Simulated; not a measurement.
Effective band structure of YIr2Si2. The structure is tetragonal, space group P4/nmm (No. 129). Conventional cell: a = 4.072 Å, b = 4.072 Å, c = 9.720 Å, α = 90.00°, β = 90.00°, γ = 90.00°. Nearest to Ir lie 5 Si at 2.34 to 2.38 Å and 4 Y at 3.11 Å. Nearest to Ir lie 4 Si at 2.41 Å and 4 Ir at 2.88 Å and 4 Y at 3.19 Å. Nearest to Y lie 9 Si at 3.10 to 3.74 Å and 9 Ir at 3.11 to 3.64 Å. Nearest to Si lie 5 Ir at 2.34 to 2.41 Å and 5 Y at 3.10 to 3.74 Å. Nearest to Si lie 4 Ir at 2.38 Å and 4 Si at 2.88 Å and 4 Y at 3.16 Å. Farther neighbours are not listed. The calculation used DFT, LDA, plane-wave PAW, default files, scalar-relativistic, with cutoff 420 eV, 8×8×4 k-mesh, Fermi-Dirac occupations, smearing width 0.05 eV, photon energies (21.2, 150, 1486.7, 2984.3, 5414.7) eV, gaussian fwhm 0.35 eV, lorentzian fwhm at zero 0.05 eV, lorentzian slope 0.08 eV per eV, sample temperature 20 K, light unpolarised, analyser angle 54.7 deg from the beam (unpolarised) or the polarisation (linear), emission gaussian fwhm 0.8 eV, DOS k mesh 12×12×6, DOS method tetrahedron, spectral half width 0.2 eV, supercell matrix ([0, 1, 1], [1, 0, 1], [1, 1, 0]), primitive lattice ([-2.036, 2.036, 4.86], [2.036, -2.036, 4.86], [2.036, 2.036, -4.86]) Å, paw. The least gap of the main run, on its meshes and path is under 0.05 eV or none. The weight of the stored levels near the edges (6 eV each way at most) held by levels of under half a state is 26 %, in 10.3 levels a point, the strongest listed peak within 13 eV of the zero, at 1486.7 eV is 2.5 eV binding, mostly Ir 5d and the strongest listed peak within 13 eV of the zero, at 21.2 eV is 2.5 eV binding, mostly Ir 5d. The Ir 5d centre of the filled part is -3.57 eV (8.1 states an atom). It took 1 run, 20 s in all on 4 threads of Intel Xeon Gold 6455B (Sapphire Rapids), shared host (the runs of this entry). In YIr2Si2, 35 % of the unfolded weight of the stored levels near the edges (6 eV each way at most) lies in levels of weight 0.8 or more, which follow one band of the small cell, and 26 % in levels under 0.5; close or degenerate levels can share a band's weight without a visible splitting, and the cell has no clear gap on its mesh. At 21.2 eV the valence spectrum has its highest listed peaks within 10.8 eV at 0.3 eV (Ir 5d), 1.1 eV (Ir 5d), 2.5 eV (Ir 5d) and 3.4 eV (Ir 5d). Spin–orbit coupling is left out, which matters for the heavy atoms here.

```
Ir Y Si
1.0
     4.07200    0.00000    0.00000
     0.00000    4.07200    0.00000
     0.00000    0.00000    9.72000
Ir Y Si
4 2 4
Direct
  0.00000 0.50000 0.37400
  0.50000 0.00000 0.62600
  0.50000 0.50000 0.00000
  0.00000 0.00000 0.00000
  0.00000 0.50000 0.74800
  0.50000 0.00000 0.25200
  0.00000 0.50000 0.13300
  0.50000 0.00000 0.86700
  0.50000 0.50000 0.50000
  0.00000 0.00000 0.50000
```

[Logs are printed without paths, hosts, clocks, repeated set-up lines and the standing remarks that a program may print on its own settings, such as how far it seeks lower states.]

[Hosts, paths, dates, database ids (printed as entryN), source tags and the programs' standing remarks are cut or masked in the printed files.]

[Maps of the electrostatic potential energy from the program leave out the sawtooth potential of an applied field or a dipole correction, so their vacuum need not be flat; work functions include it.]
